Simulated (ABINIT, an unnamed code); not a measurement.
**How the form of the self-energy moves the gap of K2Te (Fm-3m)**

How much does the gap of K2Te (Fm-3m) depend on the approximation to the self-energy?

Method: LDA and many-body steps on it, plane waves, in ABINIT 10.8.3.

The database entry behind the starting cell differs from later determinations by our own check (0.1 to 0.3 % short, probably kX units), so it need not match the best structure at ambient conditions.

## 1. The structure

It takes space group Fm-3m (No. 225, cubic). Conventional cell: a = 8.152 Å, b = 8.152 Å, c = 8.152 Å, α = 90.00°, β = 90.00°, γ = 90.00°. Nearest to K lie 4 Te at 3.53 Å. Nearest to Te lie 8 K at 3.53 Å. Farther neighbours and most contacts between anions are not listed.

The cell and positions come from the Crystallography Open Database and are kept as given unless a step says otherwise. Spin-orbit coupling is left out unless a step names it.

## 2. Empty states on the mesh, 2×2×2 mesh, 265 bands

This step: ABINIT 10.8.3; DFT, LDA, plane waves, norm-conserving pseudopotentials.

The sums over transitions need many empty states on a uniform mesh; this step solves for them.

File run.abi:

```
acell 3*1.0 Angstrom
rprim 
  -0.000000000000 4.076000000000 4.076000000000
  4.076000000000 -0.000000000000 4.076000000000
  4.076000000000 4.076000000000 -0.000000000000
ntypat 2
znucl 19 52
natom 3
typat 1 1 2
xred 
  0.250000000000 0.250000000000 0.250000000000
  0.750000000000 0.750000000000 0.750000000000
  0.000000000000 0.000000000000 0.000000000000
pp_dirpath "pseudos"
pseudos "K.upf, Te.upf"
ecut 39
ngkpt 2 2 2
nshiftk 1
shiftk 0 0 0
kptopt 1
chksymbreak 0
iscf -2
irdden 1
istwfk *1
nband 265
nbdbuf 24
tolwfr 1e-09
nstep 60
prtvol 0
indata_prefix "in"
outdata_prefix "out"
tmpdata_prefix "tmp"
```

The run is started by

```bash
$ OMP_NUM_THREADS=1 mpirun -n 3 abinit run.abi > log
```

Numbers of over 12 decimals in the logs are rounded to 6 here.

What it wrote:

```text
.Version 10.8.3 of ABINIT. v10.8.2 released Aug 2026.

 Symmetries : space group Fm -3 m (#225); Bravais cF (face-center cubic)
[... echo of the input left out ...]
== DATASET  1 ==================================================================
-   mpi_nproc: 3, omp_nthreads: 1 (-1 if OMP is not activated)

--- !DatasetInfo
iteration_state: {dtset: 1, }
dimensions: {natom: 3, nkpt: 3, mband: 265, nsppol: 1, nspinor: 1, nspden: 1, mpw: 10777, }
cutoff_energies: {ecut:  39.0, pawecutdg:  -1.0, }
[...]
2.86496    2.86496    2.87837    2.89587    2.89591    2.89608    2.89720    2.89743
   2.90940    2.90964    2.91044    2.91287    2.91312    2.91399    2.91543    2.91608
   2.91797
 prteigrs : prtvol=0 or 1, do not print more k-points.

== END DATASET(S) ==============================================================
================================================================================

 -outvars: echo values of variables after computation  --------
            nband         265
             nkpt           3
          spgroup         225
 [... the other variables as echoed above ...]

 Calculation completed.
```

Elapsed: 4.1 min, on 3 MPI ranks of Intel Xeon Platinum 8259CL at 2.50GHz (Skylake/Cascade Lake), shared host; peak memory 0.45 GiB; 12 min of CPU time.

Numbers from this step:

```
gap                                                           : 1.962 eV
k of the valence top                                          : 0.5, 0, 0
k of the conduction bottom                                    : 0, 0, 0
least direct gap                                              : 2.020 eV
k points computed                                             : 3
lowest point of the top converged band, above the valence top : 74.2087 eV
```

On this mesh the gap is 1.962 eV.

The density comes from a self-consistent run that is not shown.

## 3. Screening, 2×2×2 mesh, 110 bands, screening to 114.3 eV

The RPA dielectric matrix is built and inverted for each q.

This step: RPA screening on LDA, plane waves, norm-conserving pseudopotentials.

run.abi, as its differences from that of step 2:

```diff
@@ -21,10 +21,11 @@
 chksymbreak 0
-iscf -2
-irdden 1
 istwfk *1
-nband 265
-nbdbuf 24
-tolwfr 1e-09
-nstep 60
-prtvol 0
+occopt 1
+irdwfk 1
+optdriver 3
+nband 110
+ecuteps 4.2
+inclvkb 2
+awtr 1
+symchi 1
 indata_prefix "in"
```

The run is started by

```bash
$ OMP_NUM_THREADS=1 mpirun -n 4 abinit run.abi > log
```

What it wrote:

```text
.Version 10.8.3 of ABINIT. v10.8.2 released Aug 2026.

 Symmetries : space group Fm -3 m (#225); Bravais cF (face-center cubic)
[... echo of the input left out ...]
== DATASET  1 ==================================================================
-   mpi_nproc: 4, omp_nthreads: 1 (-1 if OMP is not activated)

--- !DatasetInfo
iteration_state: {dtset: 1, }
dimensions: {natom: 3, nkpt: 3, mband: 110, nsppol: 1, nspinor: 1, nspden: 1, mpw: 10777, }
cutoff_energies: {ecut:  39.0, pawecutdg:  -1.0, }
electrons: {nelect:   4.20000000E+01, charge:   0.00000000E+00, occopt:   1.00000000E+00, tsmear:   1.00000000E-02, }

 SCREENING: Calculation of the susceptibility and dielectric matrices

 Based on a program developped by R.W. Godby, V. Olevano, G. Onida, and L. Reining.
 Incorporated in ABINIT by V. Olevano, G.-M. Rignanese, and M. Torrent.
.Using double precision arithmetic ; gwpc =  8

[... cell and pseudopotentials left out ...]
--------------------------------------------------------------------------------

 ==== K-mesh for the wavefunctions ====
 Number of points in the irreducible wedge :     3
[... list of points left out ...]
 Together with 48 symmetry operations and time-reversal symmetry
 yields     8 points in the full Brillouin Zone.

 ==== Q-mesh for the screening function ====
 Number of points in the irreducible wedge :     3
[... list of points left out ...]
 Together with 48 symmetry operations and time-reversal symmetry
 yields     8 points in the full Brillouin Zone.

 setmesh: FFT mesh size selected  =    45x   45x   45
          total number of points  =        91125

 vcoul_init : cutoff-mode = AUXILIARY_FUNCTION
 q-points for optical limit:   1
     1)      0.000010    0.000020    0.000030

- screening: taking advantage of time-reversal symmetry
- Maximum band index for partially occupied states nbvw = 21
- Remaining bands to be divided among processors   nbcw = 89
- Number of bands treated by each node ~22

 Number of electrons calculated from density =   42.0000; Expected =   42.0000
 average of density, n =  0.045954
 r_s =    1.7319
 omega_plasma =   20.6783 [eV]

 calculating chi0 at frequencies [eV] :
  1    0.000000E+00    0.000000E+00
  2    0.000000E+00    2.067834E+01

--------------------------------------------------------------------------------
  q-point number  1        q = ( 0.000000, 0.000000, 0.000000) [r.l.u.]
--------------------------------------------------------------------------------
[... chi0 elements left out ...]
 For q-point:  0.000010 0.000020 0.000030
  dielectric constant =   4.7979
  dielectric constant without local fields =   5.9917

  Average fulfillment of the sum rule on Im[epsilon] for q-point    1 :     45.51  [%]
[... wings left out ...]
  q-point number  2        q = ( 0.500000, 0.000000, 0.000000) [r.l.u.]
--------------------------------------------------------------------------------
[... chi0 elements left out ...]
  Average fulfillment of the sum rule on Im[epsilon] for q-point    2 :     50.25  [%]

 [... 1 further q-points ...]
```

The job ended after 22 s (4 MPI ranks; peak memory 1.4 GiB).

This step gave:

```
ε∞ with local fields, on this mesh, along the program's q direction : 4.798
the same without local fields                                       : 5.992
plasma frequency                                                    : 20.68 eV
plane waves in the screening matrix                                 : 339
```

Local fields lower ε∞ by 20 %. On a Γ-centred mesh this coarse the value itself is usually too large, while a short band sum pulls it down.

## 4. G0W0, Godby-Needs plasmon pole

The self-energy is evaluated for the states that the input lists, and the levels follow from it, in one-shot runs by the linearised quasiparticle equation.

This step: G0W0 on LDA, plane waves, norm-conserving pseudopotentials.

run.abi, as its differences from that of step 3:

```diff
@@ -24,8 +24,17 @@
 irdwfk 1
-optdriver 3
+optdriver 4
 nband 110
+gwcalctyp 0
+ecutsigx 39
+symsigma 1
+nkptgw 2
+kptgw 
+  0.5000000000 0.0000000000 0.0000000000
+  0.0000000000 0.0000000000 0.0000000000
+bdgw 
+  20 23
+  19 24
 ecuteps 4.2
-inclvkb 2
-awtr 1
-symchi 1
+irdscr 1
+ppmodel 1
 indata_prefix "in"
```

What it wrote:

```text
.Version 10.8.3 of ABINIT. v10.8.2 released Aug 2026.

 Symmetries : space group Fm -3 m (#225); Bravais cF (face-center cubic)
[... echo of the input left out ...]
== DATASET  1 ==================================================================
-   mpi_nproc: 4, omp_nthreads: 1 (-1 if OMP is not activated)

--- !DatasetInfo
iteration_state: {dtset: 1, }
dimensions: {natom: 3, nkpt: 3, mband: 110, nsppol: 1, nspinor: 1, nspden: 1, mpw: 10777, }
cutoff_energies: {ecut:  39.0, pawecutdg:  -1.0, }
electrons: {nelect:   4.20000000E+01, charge:   0.00000000E+00, occopt:   1.00000000E+00, tsmear:   1.00000000E-02, }

 SIGMA: Calculation of the GW corrections

 Based on a program developped by R.W. Godby, V. Olevano, G. Onida, and L. Reining.
 Incorporated in ABINIT by V. Olevano, G.-M. Rignanese, and M. Torrent.
.Using double precision arithmetic ; gwpc =  8

[... cell and pseudopotentials left out ...]
--------------------------------------------------------------------------------

 ==== K-mesh for the wavefunctions ====
 Number of points in the irreducible wedge :     3
[... list of points left out ...]
 Together with 48 symmetry operations and time-reversal symmetry
 yields     8 points in the full Brillouin Zone.

 ==== Q-mesh for screening function ====
 Number of points in the irreducible wedge :     3
[... list of points left out ...]
 Together with 48 symmetry operations and time-reversal symmetry
 yields     8 points in the full Brillouin Zone.

 vcoul_init : cutoff-mode = AUXILIARY_FUNCTION
 q-points for optical limit:   1
     1)      0.000010    0.000020    0.000030
 setmesh: FFT mesh size selected  =    64x   64x   64
          total number of points  =       262144

 Number of electrons calculated from density =   42.0000; Expected =   42.0000
 average of density, n =  0.045954
 r_s =    1.7319
 omega_plasma =   20.6783 [eV]

 === KS Band Gaps ===
  >>>> For spin  1
   Minimum direct gap =   2.0205 [eV], located at k-point      :   0.0000  0.0000  0.0000
   Fundamental gap    =   1.9619 [eV], Top of valence bands at :   0.5000  0.0000  0.0000
                                       Bottom of conduction at :   0.0000  0.0000  0.0000
 SIGMA fundamental parameters:
 PLASMON POLE MODEL  1
 number of plane-waves for SigmaX                10777
 number of plane-waves for SigmaC and W            339
 number of plane-waves for wavefunctions         10777
 number of bands                                   110
 number of independent spin polarizations            1
 number of spinorial components                      1
 number of k-points in IBZ                           3
 number of q-points in IBZ                           3
 number of symmetry operations                      48
 number of k-points in BZ                            8
 number of q-points in BZ                            8
 number of frequencies for dSigma/dE                 9
 frequency step for dSigma/dE [eV]                0.25
 number of omega for Sigma on real axis              0
 max omega for Sigma on real axis  [eV]           0.00
 zcut for avoiding poles [eV]                     0.10

 EPSILON^-1 parameters (SCR file):
 dimension of the eps^-1 matrix on file            339
 dimension of the eps^-1 matrix used               339
 number of plane-waves for wavefunctions         10777
 number of bands                                   110
 number of q-points in IBZ                           3
 number of frequencies                               2
 number of real frequencies                          1
 number of imag frequencies                          1

 matrix elements of self-energy operator (all in [eV])

 Perturbative Calculation

--- !SelfEnergy_ee
iteration_state: {dtset: 1, }
kpoint     : [   0.500,    0.000,    0.000, ]
spin       : 1
KS_gap     :    3.786
QP_gap     :    5.203
Delta_QP_KS:    1.417
data: !SigmaeeData |
     Band     E0 <VxcDFT>   SigX SigC(E0)      Z dSigC/dE  Sig(E)    E-E0       E
       20   1.353 -11.612 -13.582   1.447   0.794  -0.260 -12.027  -0.416   0.937
       21   1.353 -11.612 -13.582   1.447   0.794  -0.260 -12.027  -0.416   0.937
       22   5.139  -7.490  -3.309  -2.965   0.824  -0.214  -6.489   1.001   6.140
       23   5.844  -7.187  -3.302  -2.890   0.822  -0.217  -6.369   0.818   6.662

--- !SelfEnergy_ee
iteration_state: {dtset: 1, }
kpoint     : [   0.000,    0.000,    0.000, ]
spin       : 1
KS_gap     :    2.020
QP_gap     :    3.269
Delta_QP_KS:    1.248
data: !SigmaeeData |
     Band     E0 <VxcDFT>   SigX SigC(E0)      Z dSigC/dE  Sig(E)    E-E0       E
       19   1.294 -11.435 -13.380   1.434   0.794  -0.259 -11.841  -0.406   0.888
       20   1.294 -11.435 -13.380   1.434   0.794  -0.259 -11.841  -0.406   0.888
       21   1.294 -11.435 -13.380   1.434   0.794  -0.259 -11.841  -0.406   0.888
       22   3.315  -6.857  -3.076  -2.766   0.830  -0.205  -6.015   0.842   4.157
       23   6.207  -8.430  -3.601  -3.022   0.820  -0.219  -6.948   1.483   7.689
       24   6.207  -8.430  -3.601  -3.022   0.820  -0.219  -6.948   1.483   7.689

== END DATASET(S) ==============================================================
================================================================================

 -outvars: echo values of variables after computation  --------
           etotal      0.0000000000E+00
            nband         110
             nkpt           3
          spgroup         225
 [... the other variables as echoed above ...]

 Calculation completed.
```

Elapsed: 14 s, on 4 MPI ranks; peak memory 1.4 GiB; 57 s of CPU time.

Numbers from this step:

| Property | Result |
| --- | --- |
| G0W0 gap on the points computed | 3.220 eV |
| starting gap on the mesh | 1.962 eV |
| k of the valence top | 0.5, 0, 0 |
| k of the conduction bottom | 0, 0, 0 |
| Z at the valence top | 0.794 |
| Z at the conduction bottom | 0.83 |
| least direct G0W0 gap on the computed points | 3.269 eV |

The gap on the mesh goes from 1.96 eV to 3.22 eV, a correction of +1.26 eV.

(Part 1 of 2 ends here.)

[Paths, hosts, dates, memory and timing lines, banners, echoed tables and standing remarks are left out of the program output.]

[Logs are printed without paths, hosts, clocks, repeated set-up lines and the standing remarks that a program may print on its own settings, such as how far it seeks lower states.]

[Runs of the session that timed out or met a known fault of the program may be left out.]

[Hosts, paths, dates, database ids (printed as entryN), source tags and the programs' standing remarks are cut or masked in the printed files.]

[G0W0 gaps are taken among the corrected bands and points alone; a level outside them can change the order at an edge.]

[Where the unnamed code stands beside ABINIT at settings called matched, ABINIT's density can come from a denser mesh and the files from another edition; pairs whose starting gaps differed by over 0.03 eV were left out, so agreement reads better than it is.]
